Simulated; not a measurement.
# SiC (F-43m): Se_C, q = +2, part 2 of 2

Wanted: the geometry of Se_C at charge +2 in SiC (F-43m), and the states that it brings. We take a cell of 54 host atoms with 1 C taken out and 1 Se put in.

Plane-wave PAW DFT, r2SCAN; relaxation and single points of a defect supercell at fixed charge in a uniform background.

So far: Starting point; Geometry, r2SCAN.

### 3. Single point

Level of this step: plane-wave PAW DFT, r2SCAN; single point of a charged defect supercell on the structure relaxed with r2SCAN; PAW set soft_1.

This run also reports how far each state near the gap is spread.

qp2.point/input.yaml reads:

```yaml
crystal:
  checkpoint: "../qp2.relax.run"
  host: checkpoint
total_charge: 2
basis:
  ecutwfc: 500
  xc_grid: 2
hamiltonian:
  xc: r2scan
  pseudopotentials: { kind: paw, paw: { folder: soft_1 } }
kpoints:
  mp_grid: { grid: [2, 2, 2], shift: [0.5, 0.5, 0.5] }
scf:
  occupations: { method: fixed }
  max_iter: 60
output:
  forces: true
  eigenvalues: true
  charged_corrections:
    epsilon: 7.06
    static_epsilon: 10.43
    defect_position: [0.416667, 0.416667, 0.416667]
  eigenstates: { localisation: true }
  populations: true
checkpoint:
  read: "../qp2.relax.run"
  write: "../qp2.point.run"
  compress: false
  write_wavefunctions: false
  write_every: 100000
```

Run with:

```bash
dft run input.yaml --threads 4 --pin off --max-ram 7536MiB --backend cpu --events-out ev --progress --plain --runs-dir out
```

Numbers of over 12 decimals in the logs are rounded to 6 here.

Log:

```text
[...]
crystal.checkpoint: the structure is that of <dir>, a `relax` run, at its step 5: its result, under r2scan at a charge of 2 e; 54 atoms read, 0 with a starting moment; crystal.structure_sha256 for this input is
[...]
Crystal: 54 atoms, lattice volume = 558.142 Å³
Basis set: ecut = 500 eV, 14163 PW (Γ), exchange–correlation on 144×144×144 points (8 copies of the dense FFT grid, shifted against one another)
Bands: 167, of which v1, the nominal top of the filled ones, is band 113 counted from 1 (112 counted from 0)
Symmetry: 1 space group operations
[...]
k-points: 4 of 8 (time reversal used)
[...]
SCF iter   1: F=—  HF=-29311.195453 eV  |F-HF|=—  |Δ(HF+E_count)|=         —  Δρ=9.68e-7  dr2=4.49e-9  dr2_τ=8.71e-11  ethr=6.28e-12  ⟨swp⟩=3.0  Hψ=1578  notcnv=0
[...]
SCF iter   2: F=-29311.195453 eV  HF=-29311.195453 eV  |F-HF|=5.64e-10  |Δ(HF+E_count)|=   1.01e-9  Δρ=6.13e-7  dr2=1.81e-9  dr2_τ=2.73e-11  ethr=1.99e-12  ⟨swp⟩=2.0  Hψ=1136  notcnv=0
SCF 1 converged in 2 iterations: F = -29311.195453 eV  dr2 = 1.81e-9
[...]
SCF converged after 2 iterations
Free energy (F): -29311.195453 eV
[...]
Internal energy: -29311.195453 eV  (E = F + TS)
E sigma→0 (E₀):  -29311.195453 eV
Fermi energy:    9.596168 eV
[...]
--- Forces (eV/Å), atoms counted from 1 ---
  atom   1  Si     0.00051004     0.00121769     0.00176740
  atom   2  C     -0.00021348     0.00046523     0.00058455
  [... 7 atoms left out ...]
  atom  10  C      0.00142307    -0.00174499    -0.00253135
  [... 1 atom left out ...]
  atom  12  C      0.00246289     0.00160629    -0.00169963
  [... 3 atoms left out ...]
  atom  16  C      0.00436837    -0.00096837     0.00089329
  [... 9 atoms left out ...]
  atom  26  C     -0.00104214    -0.00402875     0.00182881
  atom  27  Si    -0.00164706    -0.00027225     0.00164170
  atom  28  Se    -0.00007324     0.00267997     0.00319946
  atom  29  Si     0.00024674    -0.00118528    -0.00062545
  [... 2 atoms left out ...]
  atom  32  C      0.00111835    -0.00237209     0.00345889
  atom  33  Si    -0.00372561     0.00027147    -0.00027800
  [... 11 atoms left out ...]
  atom  45  Si     0.00171739    -0.00231251    -0.00511737
  [... 9 atoms left out ...]
  max |Σ_I F_I| component: 5.41e-3 eV/Å
--- Charged-cell corrections in eV (Makov–Payne, q = +2.000 e, ε = 7.060 of the electrons, 10.430 with the ions) ---
[...]
E_corr1          = +1.430985  (monopole, q²α_M/2εL)
  F Makov-Payne    = n/a  (the rows are of the electrons' constant alone; dft place-levels tells what screens the charge)
[...]
--- Band table (eV) ---
[...]
[... further k-points left out ...]
--- Löwdin populations: 54 sites ---
  site symbol       q [e]
     0     Si      2.9219
     1      C      4.9577
  [... 7 atoms left out ...]
     9      C      4.9593
  [... 1 atom left out ...]
    11      C      4.9603
  [... 3 atoms left out ...]
    15      C      4.9604
  [... 9 atoms left out ...]
    25      C      4.9593
    26     Si      2.9890
    27     Se     15.7901
    28     Si      2.9887
  [... 2 atoms left out ...]
    31      C      4.9603
    32     Si      2.9886
  [... 11 atoms left out ...]
    44     Si      2.9886
  [... 9 atoms left out ...]
  spilling = 0.009806 (of n_electrons = 226.000000)
```

Run time: 21 s. Hardware: 4 threads of Arm Neoverse V1, shared host; peak memory 2.5 GiB.

States next to the filling edge at the first k-point, on the run's own zero (eigenstates.tsv). The participation number counts the atoms that a state is spread over, of 54; bands count from 0.

| spin | band | energy (eV) | occupation | participation | largest share on | share |
| --- | --- | --- | --- | --- | --- | --- |
| both | 107 | 8.851 | 2.00 | 36.6 | C18 | 0.06 |
| both | 108 | 8.951 | 2.00 | 37.2 | C2 | 0.06 |
| both | 109 | 9.076 | 2.00 | 40.2 | C48 | 0.05 |
| both | 110 | 9.076 | 2.00 | 40.2 | C36 | 0.04 |
| both | 111 | 9.596 | 2.00 | 39.5 | C8 | 0.04 |
| both | 112 | 9.596 | 2.00 | 39.5 | C42 | 0.04 |
| both | 113 | 12.114 | 0.00 | 39.2 | Si27 | 0.06 |
| both | 114 | 12.412 | 0.00 | 42.8 | Si45 | 0.06 |
| both | 115 | 12.412 | 0.00 | 42.8 | Si29 | 0.05 |
| both | 116 | 13.117 | 0.00 | 42.9 | Si27 | 0.04 |
| both | 117 | 13.185 | 0.00 | 42.4 | Se28 | 0.05 |

Under r2SCAN at the first k-point of a 2×2×2 shifted mesh, the highest filled state is spread over 40 of 54 atoms, and the lowest empty one, 2.52 eV above it, is spread over 39 of 54 atoms.

Löwdin populations of the atoms near the centre, and their excess over far atoms of the same element, which can also hold differences between inequivalent host sites (the log counts sites from 0):

| atom | distance from the centre (Å) | electrons | excess |
| --- | --- | --- | --- |
| Se28 | 0.01 | 15.790 | - |
| Si27 | 2.21 | 2.989 | 0.065 |
| Si33 | 2.21 | 2.989 | 0.065 |
| Si29 | 2.22 | 2.989 | 0.065 |
| Si45 | 2.22 | 2.989 | 0.065 |
| C10 | 3.10 | 4.959 | 0.004 |
| C16 | 3.10 | 4.960 | 0.005 |
| C26 | 3.10 | 4.959 | 0.004 |

From the caveats of place-levels on the r2SCAN run of this state at a 2×2×2 shifted mesh, each cut to its opening words:

- charge +2: it parts from the run at its places by a charge that spreads by about 2.5 Å along one vector (1.3 Å or more is wide), by its potential at epsilon 7.06, taken [...]
- charge +2: its alignment with the host at atomic sites is doubtful: the mean over the far sites moves by -0.0982 eV from their farther parts to their nearer, more than [...]

### 4. Results

```json
{
 "charge": "+2",
 "total moment": "none, the run has no spin polarisation",
 "energy gained in the first finished relaxation of this state as set up": "9.90 eV, from the randomly displaced start",
 "largest displacement from the ideal sites": "0.33 Å",
 "neighbours of Se28": "Si 2.22, Si 2.22, Si 2.22, Si 2.22, C 3.11, C 3.11, C 3.11, C 3.11, C 3.11, C 3.11, C 3.11, C 3.11, C 3.11, C 3.11 Å",
 "move of Se28 off its site": "0.00 Å",
 "highest filled state at the first k-point": "spread over 40 of 54 atoms",
 "lowest empty state at the first k-point": "2.52 eV above it, spread over 39 of 54 atoms"
}
```

At charge +2 the cell relaxes by 9.90 eV from its start (a figure that depends in part on that start) in its first finished relaxation; after the last one (r2SCAN) atoms stand up to 0.33 Å from the ideal sites; at the first k-point the highest filled state is spread over 40 of 54 atoms and the lowest empty one lies 2.52 eV above it. place-levels (r2SCAN) holds charge +2 at 0 μB, and puts (+2/+1) at 1.39 eV above the valence top, with a gap of 1.71 eV. The energy fell by 9.901 eV from the randomly displaced start; against the sites as typed, Si27 ends farthest off, by 0.33 Å, once the mean shift is taken out. Against a neutral run at the same places, place-levels reads the difference in charge as wide (2.48 Å where it is widest against the cell, wide from 1.31 Å); the carrier so read can be that of either run. Keep in mind: r2SCAN makes the gap too small and tends to spread out bound carriers.

[Logs are printed without paths, hosts, clocks, repeated set-up lines and the standing remarks that a program may print on its own settings, such as how far it seeks lower states.]

[Hosts, paths, dates, database ids (printed as entryN), source tags and the programs' standing remarks are cut or masked in the printed files.]

[A defect's name tells the site on which it was built; relaxed atoms can leave that site.]

[For some hosts the program warned that the k-mesh of the response run may be too coarse for force constants and the static dielectric constant; such warnings are not shown here.]
